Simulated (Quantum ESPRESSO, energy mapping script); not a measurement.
# MnPd: energy mapping under PBE, QE, GBRV (strain in the xy plane -4 %)

How strongly do the moments of MnPd couple under PBE, QE, GBRV? The plan is to run several orders and fit a Heisenberg model.

Main program and level: Quantum ESPRESSO 7.5; PBE; plane waves, collinear spin, no spin–orbit coupling.

## (1) Starting point

The structure is tetragonal, space group P4/mmm (No. 123). Conventional cell: a = 2.762 Å, b = 2.762 Å, c = 3.585 Å, α = 90.00°, β = 90.00°, γ = 90.00°. Nearest to Mn lie 8 Pd at 2.65 Å and 4 Mn at 2.76 Å. Nearest to Pd lie 8 Mn at 2.65 Å and 4 Pd at 2.76 Å. Farther neighbours are not listed.

This cell differs from the given one by: strain in the xy plane -4 %. Atoms follow the cell and are not relaxed.

A plain semilocal functional is the cheapest rung. It tends to spread open shells too far. These runs use Quantum ESPRESSO.

## (2) Parallel start in cell A (4 atoms)

The parallel order is the zero of energy for this cell and mesh.

The potential files are GBRV's for PBE; pw.x takes the functional from them.

The input, pw.in:

```
&control
  calculation = 'scf'
  prefix = 'pw'
  outdir = './tmp/'
  pseudo_dir = './pseudo/'
  verbosity = 'low'
/
&system
  ibrav = 0
  nat = 4
  ntyp = 2
  ecutwfc = 45
  ecutrho = 360
  nbnd = 52
  occupations = 'smearing'
  smearing = 'fd'
  degauss = 0.00734986
  nspin = 2
  starting_magnetization(1) = 0.2333
/
&electrons
  conv_thr = 1.0e-08
  electron_maxstep = 120
  mixing_beta = 0.3
  mixing_mode = 'plain'
/
ATOMIC_SPECIES
  Mn 54.9380 Mn.upf
  Pd 106.4200 Pd.upf
CELL_PARAMETERS angstrom
  2.76192000 2.76192000 0.00000000
  2.76192000 -2.76192000 0.00000000
  -2.76192000 0.00000000 -3.58500000
ATOMIC_POSITIONS crystal
  Mn 0.00000000 0.00000000 0.00000000
  Mn 0.50000000 0.50000000 0.00000000
  Pd 0.25000000 0.75000000 0.50000000
  Pd 0.75000000 0.25000000 0.50000000
K_POINTS automatic
  9 9 9 0 0 0
```

The run is started by

```sh
$ OMP_NUM_THREADS=1 mpirun -n 8 pw.x -nk 8 -in pw.in > pw.out
```

The program printed:

```text
Program PWSCF v.7.5 starts
[...]
unit-cell volume          =     369.0948 (a.u.)^3
     number of atoms/cell      =            4
[...]
number of electrons       =        62.00
     number of Kohn-Sham states=           52
     kinetic-energy cutoff     =      45.0000  Ry
     charge density cutoff     =     360.0000  Ry
     scf convergence threshold =      1.0E-08
[...]
Exchange-correlation=  SLA  PW   PBX  PBC
[...]
atomic species   magnetization
[...]
16 Sym. Ops., with inversion, found
[...]
number of k points=    75  Fermi-Dirac smearing, width (Ry)=  0.0073
[...]
iteration #  1     ecut=    45.00 Ry     beta= 0.30
[...]
total energy              =    -817.94838989 Ry
     estimated scf accuracy    <       7.83426519 Ry
     total magnetization       =     4.58 Bohr mag/cell
     absolute magnetization    =     5.01 Bohr mag/cell
     iteration #  2     ecut=    45.00 Ry     beta= 0.30
[...]
total energy              =    -818.86049987 Ry
     estimated scf accuracy    <       7.13794496 Ry
     total magnetization       =     4.68 Bohr mag/cell
     absolute magnetization    =     4.78 Bohr mag/cell
     iteration #  3     ecut=    45.00 Ry     beta= 0.30
[...]
total energy              =    -819.79170001 Ry
     estimated scf accuracy    <       0.28382148 Ry
     total magnetization       =     7.30 Bohr mag/cell
     absolute magnetization    =     7.36 Bohr mag/cell
     iteration #  4     ecut=    45.00 Ry     beta= 0.30
[...]
total energy              =    -819.83537426 Ry
     estimated scf accuracy    <       0.03567691 Ry
     total magnetization       =     7.68 Bohr mag/cell
     absolute magnetization    =     7.75 Bohr mag/cell
     iteration #  5     ecut=    45.00 Ry     beta= 0.30
[...]
total energy              =    -819.84753832 Ry
     estimated scf accuracy    <       0.01395003 Ry
     total magnetization       =     7.82 Bohr mag/cell
     absolute magnetization    =     7.91 Bohr mag/cell
     iteration #  6     ecut=    45.00 Ry     beta= 0.30
[...]
total energy              =    -819.85282410 Ry
     estimated scf accuracy    <       0.00241385 Ry
     total magnetization       =     8.23 Bohr mag/cell
     absolute magnetization    =     8.40 Bohr mag/cell
     iteration #  7     ecut=    45.00 Ry     beta= 0.30
[...]
total energy              =    -819.85308988 Ry
     estimated scf accuracy    <       0.00252165 Ry
     total magnetization       =     8.25 Bohr mag/cell
     absolute magnetization    =     8.43 Bohr mag/cell
     iteration #  8     ecut=    45.00 Ry     beta= 0.30
[...]
total energy              =    -819.85332879 Ry
     estimated scf accuracy    <       0.00159439 Ry
     total magnetization       =     8.27 Bohr mag/cell
     absolute magnetization    =     8.45 Bohr mag/cell
     iteration #  9     ecut=    45.00 Ry     beta= 0.30
[...]
total energy              =    -819.85337685 Ry
     estimated scf accuracy    <       0.00048452 Ry
     total magnetization       =     8.30 Bohr mag/cell
     absolute magnetization    =     8.49 Bohr mag/cell
     iteration # 10     ecut=    45.00 Ry     beta= 0.30
[...]
total energy              =    -819.85345475 Ry
     estimated scf accuracy    <       0.00003346 Ry
     total magnetization       =     8.31 Bohr mag/cell
     absolute magnetization    =     8.52 Bohr mag/cell
     iteration # 11     ecut=    45.00 Ry     beta= 0.30
[...]
total energy              =    -819.85345985 Ry
     estimated scf accuracy    <       0.00000737 Ry
     total magnetization       =     8.32 Bohr mag/cell
     absolute magnetization    =     8.53 Bohr mag/cell
     iteration # 12     ecut=    45.00 Ry     beta= 0.30
[...]
total energy              =    -819.85346137 Ry
     estimated scf accuracy    <       0.00000197 Ry
     total magnetization       =     8.31 Bohr mag/cell
     absolute magnetization    =     8.53 Bohr mag/cell
     iteration # 13     ecut=    45.00 Ry     beta= 0.30
[...]
Magnetic moment per site  (integrated on atomic sphere of radius R)
     atom   1 (R=0.280)  charge= 13.5355  magn=  3.7017
     atom   2 (R=0.280)  charge= 13.5357  magn=  3.7017
     atom   3 (R=0.280)  charge= 14.2984  magn=  0.3593
     atom   4 (R=0.280)  charge= 14.2984  magn=  0.3593
     End of self-consistent calculation
     Number of k-points >= 100: set verbosity='high' to print the bands.
     the Fermi energy is    18.5859 ev
!    total energy              =    -819.85346163 Ry
     estimated scf accuracy    <          4.7E-09 Ry
     smearing contrib. (-TS)   =      -0.00567980 Ry
     internal energy E=F+TS    =    -819.84778183 Ry
     The total energy is F=E-TS. E is the sum of the following terms:
     one-electron contribution =    -266.56425363 Ry
     hartree contribution      =     177.56268079 Ry
     xc contribution           =    -116.31173081 Ry
     ewald contribution        =    -614.53447817 Ry
     total magnetization       =     8.31 Bohr mag/cell
     absolute magnetization    =     8.53 Bohr mag/cell
     convergence has been achieved in  13 iterations
=------------------------------------------------------------------------------=
   JOB DONE.
=------------------------------------------------------------------------------=
```

Elapsed: 41 s, on 8 MPI ranks of Arm Neoverse V1, shared host; peak memory 0.96 GiB; 5.5 min of CPU time.

Spin moment in the sphere by atom:

```
atom  spin moment in the sphere (μB)
 Mn1                            3.70
 Mn2                            3.70
 Pd3                            0.36
 Pd4                            0.36
```

The run ends ferromagnetic.

## (3) Compensated +− start in cell A (4 atoms)

This order reverses 4 of the 4 neighbours at 2.76 Å, 2 of the 2 neighbours at 3.58 Å and 0 of the 4 neighbours at 3.91 Å, counted for an average magnetic atom.

pw.in, as its differences from that of step 2:

```diff
@@ -10,6 +10,6 @@
   nat = 4
-  ntyp = 2
+  ntyp = 3
   ecutwfc = 45
   ecutrho = 360
-  nbnd = 52
+  nbnd = 49
   occupations = 'smearing'
@@ -19,2 +19,3 @@
   starting_magnetization(1) = 0.2333
+  starting_magnetization(2) = -0.2333
 /
@@ -27,3 +28,4 @@
 ATOMIC_SPECIES
-  Mn 54.9380 Mn.upf
+  Mn1 54.9380 Mn.upf
+  Mn2 54.9380 Mn.upf
   Pd 106.4200 Pd.upf
@@ -34,4 +36,4 @@
 ATOMIC_POSITIONS crystal
-  Mn 0.00000000 0.00000000 0.00000000
-  Mn 0.50000000 0.50000000 0.00000000
+  Mn1 0.00000000 0.00000000 0.00000000
+  Mn2 0.50000000 0.50000000 0.00000000
   Pd 0.25000000 0.75000000 0.50000000
```

The program printed:

```text
[banner, memory and clock lines left out]
Program PWSCF v.7.5 starts
[...]
unit-cell volume          =     369.0948 (a.u.)^3
     number of atoms/cell      =            4
[...]
number of electrons       =        62.00
     number of Kohn-Sham states=           49
     kinetic-energy cutoff     =      45.0000  Ry
     charge density cutoff     =     360.0000  Ry
     scf convergence threshold =      1.0E-08
[...]
Exchange-correlation=  SLA  PW   PBX  PBC
[...]
atomic species   magnetization
[...]
16 Sym. Ops., with inversion, found
[...]
number of k points=    75  Fermi-Dirac smearing, width (Ry)=  0.0073
[...]
iteration #  1     ecut=    45.00 Ry     beta= 0.30
[...]
total energy              =    -818.17052309 Ry
     estimated scf accuracy    <       7.40664671 Ry
     total magnetization       =    -0.00 Bohr mag/cell
     absolute magnetization    =     5.21 Bohr mag/cell
     iteration #  2     ecut=    45.00 Ry     beta= 0.30
[...]
total energy              =    -819.02552422 Ry
     estimated scf accuracy    <       5.81860012 Ry
     total magnetization       =     0.00 Bohr mag/cell
     absolute magnetization    =     5.19 Bohr mag/cell
     iteration #  3     ecut=    45.00 Ry     beta= 0.30
[...]
total energy              =    -819.82931371 Ry
     estimated scf accuracy    <       0.32642935 Ry
     total magnetization       =     0.00 Bohr mag/cell
     absolute magnetization    =     6.83 Bohr mag/cell
[...]
total energy              =    -819.89100824 Ry
[...]
iteration # 12     ecut=    45.00 Ry     beta= 0.30
[...]
total energy              =    -819.89100950 Ry
     estimated scf accuracy    <       0.00000186 Ry
     total magnetization       =     0.00 Bohr mag/cell
     absolute magnetization    =     7.71 Bohr mag/cell
     iteration # 13     ecut=    45.00 Ry     beta= 0.30
[...]
Magnetic moment per site  (integrated on atomic sphere of radius R)
     atom   1 (R=0.280)  charge= 13.5284  magn=  3.6163
     atom   2 (R=0.280)  charge= 13.5286  magn= -3.6164
     atom   3 (R=0.280)  charge= 14.2973  magn=  0.0000
     atom   4 (R=0.280)  charge= 14.2973  magn=  0.0000
     End of self-consistent calculation
     Number of k-points >= 100: set verbosity='high' to print the bands.
     the Fermi energy is    18.5313 ev
!    total energy              =    -819.89100976 Ry
     estimated scf accuracy    <          3.6E-09 Ry
     smearing contrib. (-TS)   =      -0.00440879 Ry
     internal energy E=F+TS    =    -819.88660097 Ry
     The total energy is F=E-TS. E is the sum of the following terms:
     one-electron contribution =    -266.34395783 Ry
     hartree contribution      =     177.21713861 Ry
     xc contribution           =    -116.22530359 Ry
     ewald contribution        =    -614.53447817 Ry
     total magnetization       =    -0.00 Bohr mag/cell
     absolute magnetization    =     7.71 Bohr mag/cell
     convergence has been achieved in  13 iterations
```

Wall time 39 s (8 MPI ranks); peak memory 0.97 GiB.

Spin moment in the sphere by atom:

```
atom  spin moment in the sphere (μB)
 Mn1                            3.62
 Mn2                           -3.62
 Pd3                            0.00
 Pd4                            0.00
```

The run ends antiferromagnetic, 259.76 meV a magnetic atom below the parallel order of its cell (energies taken at zero occupation width, not the printed F).

## (4) Parallel start in cell B (4 atoms)

The parallel order again, as the reference for this cell.

This run holds the same structure in another cell (a 3.906 → 2.762 Å, b 3.906 → 2.762 Å, c 4.526 → 7.170 Å, α 115.6 → 90.0°, β 115.6 → 90.0°).

The input, pw.in:

```
&control
  calculation = 'scf'
  prefix = 'pw'
  outdir = './tmp/'
  pseudo_dir = './pseudo/'
  verbosity = 'low'
/
&system
  ibrav = 0
  nat = 4
  ntyp = 2
  ecutwfc = 45
  ecutrho = 360
  nbnd = 52
  occupations = 'smearing'
  smearing = 'fd'
  degauss = 0.00734986
  nspin = 2
  starting_magnetization(1) = 0.2333
/
&electrons
  conv_thr = 1.0e-08
  electron_maxstep = 120
  mixing_beta = 0.3
  mixing_mode = 'plain'
/
ATOMIC_SPECIES
  Mn 54.9380 Mn.upf
  Pd 106.4200 Pd.upf
CELL_PARAMETERS angstrom
  2.76192000 0.00000000 0.00000000
  0.00000000 2.76192000 0.00000000
  0.00000000 0.00000000 7.17000000
ATOMIC_POSITIONS crystal
  Mn 0.00000000 0.00000000 0.00000000
  Mn 0.00000000 0.00000000 0.50000000
  Pd 0.50000000 0.50000000 0.25000000
  Pd 0.50000000 0.50000000 0.75000000
K_POINTS automatic
  11 11 5 0 0 0
```

The program printed:

```text
[banner, memory and clock lines left out]
Program PWSCF v.7.5 starts
[...]
unit-cell volume          =     369.0948 (a.u.)^3
     number of atoms/cell      =            4
[...]
number of electrons       =        62.00
     number of Kohn-Sham states=           52
     kinetic-energy cutoff     =      45.0000  Ry
     charge density cutoff     =     360.0000  Ry
[...]
internal energy E=F+TS    =    -819.84801240 Ry
     The total energy is F=E-TS. E is the sum of the following terms:
     one-electron contribution =    -266.55325368 Ry
     hartree contribution      =     177.54739603 Ry
     xc contribution           =    -116.30767658 Ry
     ewald contribution        =    -614.53447817 Ry
     total magnetization       =     8.29 Bohr mag/cell
     absolute magnetization    =     8.51 Bohr mag/cell
     convergence has been achieved in  13 iterations
[key lines of the parts left out:]
!    total energy              =    -819.85358099 Ry
the Fermi energy is    18.5890 ev
```

It took 34 s on 8 MPI ranks; peak memory 0.87 GiB.

The run ends ferromagnetic. For each magnetic atom its energy differs from the parallel run of the first cell by -1.19 meV, an error that one common reference would have brought in.

## (5) Compensated +− start in cell B (4 atoms)

This order reverses 0 of the 4 neighbours at 2.76 Å, 2 of the 2 neighbours at 3.58 Å and 0 of the 4 neighbours at 3.91 Å, counted for an average magnetic atom.

pw.in, as its differences from that of step 4:

```diff
@@ -10,6 +10,6 @@
   nat = 4
-  ntyp = 2
+  ntyp = 3
   ecutwfc = 45
   ecutrho = 360
-  nbnd = 52
+  nbnd = 49
   occupations = 'smearing'
@@ -19,2 +19,3 @@
   starting_magnetization(1) = 0.2333
+  starting_magnetization(2) = -0.2333
 /
@@ -27,3 +28,4 @@
 ATOMIC_SPECIES
-  Mn 54.9380 Mn.upf
+  Mn1 54.9380 Mn.upf
+  Mn2 54.9380 Mn.upf
   Pd 106.4200 Pd.upf
@@ -34,4 +36,4 @@
 ATOMIC_POSITIONS crystal
-  Mn 0.00000000 0.00000000 0.00000000
-  Mn 0.00000000 0.00000000 0.50000000
+  Mn1 0.00000000 0.00000000 0.00000000
+  Mn2 0.00000000 0.00000000 0.50000000
   Pd 0.50000000 0.50000000 0.25000000
```

The program printed:

```text
[banner, memory and clock lines left out]
Program PWSCF v.7.5 starts
[...]
unit-cell volume          =     369.0948 (a.u.)^3
     number of atoms/cell      =            4
[...]
number of electrons       =        62.00
     number of Kohn-Sham states=           49
     kinetic-energy cutoff     =      45.0000  Ry
     charge density cutoff     =     360.0000  Ry
[...]
internal energy E=F+TS    =    -819.84375618 Ry
     The total energy is F=E-TS. E is the sum of the following terms:
     one-electron contribution =    -266.50902847 Ry
     hartree contribution      =     177.48294639 Ry
     xc contribution           =    -116.28319593 Ry
     ewald contribution        =    -614.53447817 Ry
     total magnetization       =    -0.00 Bohr mag/cell
     absolute magnetization    =     7.95 Bohr mag/cell
     convergence has been achieved in  15 iterations
[key lines of the parts left out:]
!    total energy              =    -819.85261683 Ry
the Fermi energy is    18.6680 ev
```

Wall time 39 s (8 MPI ranks); peak memory 0.88 GiB.

The run ends antiferromagnetic, 17.76 meV a magnetic atom above the parallel order of its cell (energies taken at zero occupation width, not the printed F).

## (6) Order 5: parallel, cell C of 4 atoms

The parallel order again, as the reference for this cell.

This run holds the same structure in another cell (b 2.762 → 3.585 Å, c 7.170 → 5.524 Å).

The input, pw.in:

```
&control
  calculation = 'scf'
  prefix = 'pw'
  outdir = './tmp/'
  pseudo_dir = './pseudo/'
  verbosity = 'low'
/
&system
  ibrav = 0
  nat = 4
  ntyp = 2
  ecutwfc = 45
  ecutrho = 360
  nbnd = 52
  occupations = 'smearing'
  smearing = 'fd'
  degauss = 0.00734986
  nspin = 2
  starting_magnetization(1) = 0.2333
/
&electrons
  conv_thr = 1.0e-08
  electron_maxstep = 120
  mixing_beta = 0.3
  mixing_mode = 'plain'
/
ATOMIC_SPECIES
  Mn 54.9380 Mn.upf
  Pd 106.4200 Pd.upf
CELL_PARAMETERS angstrom
  -2.76192000 0.00000000 0.00000000
  0.00000000 0.00000000 -3.58500000
  0.00000000 -5.52384000 0.00000000
ATOMIC_POSITIONS crystal
  Mn 0.00000000 0.00000000 0.50000000
  Mn 0.00000000 0.00000000 0.00000000
  Pd 0.50000000 0.50000000 0.25000000
  Pd 0.50000000 0.50000000 0.75000000
K_POINTS automatic
  11 9 6 0 0 0
```

The program printed:

```text
[banner, memory and clock lines left out]
Program PWSCF v.7.5 starts
[...]
unit-cell volume          =     369.0948 (a.u.)^3
     number of atoms/cell      =            4
[...]
number of electrons       =        62.00
     number of Kohn-Sham states=           52
     kinetic-energy cutoff     =      45.0000  Ry
     charge density cutoff     =     360.0000  Ry
[...]
internal energy E=F+TS    =    -819.84772400 Ry
     The total energy is F=E-TS. E is the sum of the following terms:
     one-electron contribution =    -266.56604830 Ry
     hartree contribution      =     177.56570789 Ry
     xc contribution           =    -116.31290542 Ry
     ewald contribution        =    -614.53447817 Ry
     total magnetization       =     8.33 Bohr mag/cell
     absolute magnetization    =     8.53 Bohr mag/cell
     convergence has been achieved in  14 iterations
[key lines of the parts left out:]
!    total energy              =    -819.85344798 Ry
the Fermi energy is    18.5788 ev
```

Run time: 67 s. Hardware: 8 MPI ranks; peak memory 1.1 GiB; 8.9 min of CPU time.

The run ends ferromagnetic. For each magnetic atom its energy differs from the parallel run of the first cell by 0.24 meV, an error that one common reference would have brought in.

## (7) Order 6: compensated +−, cell C of 4 atoms

This order reverses 2 of the 4 neighbours at 2.76 Å, 0 of the 2 neighbours at 3.58 Å and 4 of the 4 neighbours at 3.91 Å, counted for an average magnetic atom.

pw.in, as its differences from that of step 6:

```diff
@@ -10,6 +10,6 @@
   nat = 4
-  ntyp = 2
+  ntyp = 3
   ecutwfc = 45
   ecutrho = 360
-  nbnd = 52
+  nbnd = 49
   occupations = 'smearing'
@@ -19,2 +19,3 @@
   starting_magnetization(1) = 0.2333
+  starting_magnetization(2) = -0.2333
 /
@@ -27,3 +28,4 @@
 ATOMIC_SPECIES
-  Mn 54.9380 Mn.upf
+  Mn1 54.9380 Mn.upf
+  Mn2 54.9380 Mn.upf
   Pd 106.4200 Pd.upf
@@ -34,4 +36,4 @@
 ATOMIC_POSITIONS crystal
-  Mn 0.00000000 0.00000000 0.50000000
-  Mn 0.00000000 0.00000000 0.00000000
+  Mn1 0.00000000 0.00000000 0.50000000
+  Mn2 0.00000000 0.00000000 0.00000000
   Pd 0.50000000 0.50000000 0.25000000
```

The program printed:

```text
[banner, memory and clock lines left out]
Program PWSCF v.7.5 starts
[...]
unit-cell volume          =     369.0948 (a.u.)^3
     number of atoms/cell      =            4
[...]
number of electrons       =        62.00
     number of Kohn-Sham states=           49
     kinetic-energy cutoff     =      45.0000  Ry
     charge density cutoff     =     360.0000  Ry
[...]
internal energy E=F+TS    =    -819.87569956 Ry
     The total energy is F=E-TS. E is the sum of the following terms:
     one-electron contribution =    -266.38861591 Ry
     hartree contribution      =     177.29810827 Ry
     xc contribution           =    -116.25071374 Ry
     ewald contribution        =    -614.53447817 Ry
     total magnetization       =     0.00 Bohr mag/cell
     absolute magnetization    =     7.87 Bohr mag/cell
     convergence has been achieved in  13 iterations
[key lines of the parts left out:]
!    total energy              =    -819.88006814 Ry
the Fermi energy is    18.5943 ev
```

It took 60 s on 8 MPI ranks; peak memory 1.1 GiB; 8 min of CPU time.

The run ends antiferromagnetic, 185.70 meV a magnetic atom below the parallel order of its cell (energies taken at zero occupation width, not the printed F).

(Part 1 of 2 ends here.)

[Logs and program files are shortened in this print: banners, set-up blocks, solver, clock and traceback lines can be left out without a mark of their own.]

[Logs are printed without paths, hosts, clocks, repeated set-up lines and the standing remarks that a program may print on its own settings, such as how far it seeks lower states.]

[Hosts, paths, dates, database ids (printed as entryN), source tags and the programs' standing remarks are cut or masked in the printed files.]

[Where a cell is said to come from a database of computed structures, the database is the Materials Project.]
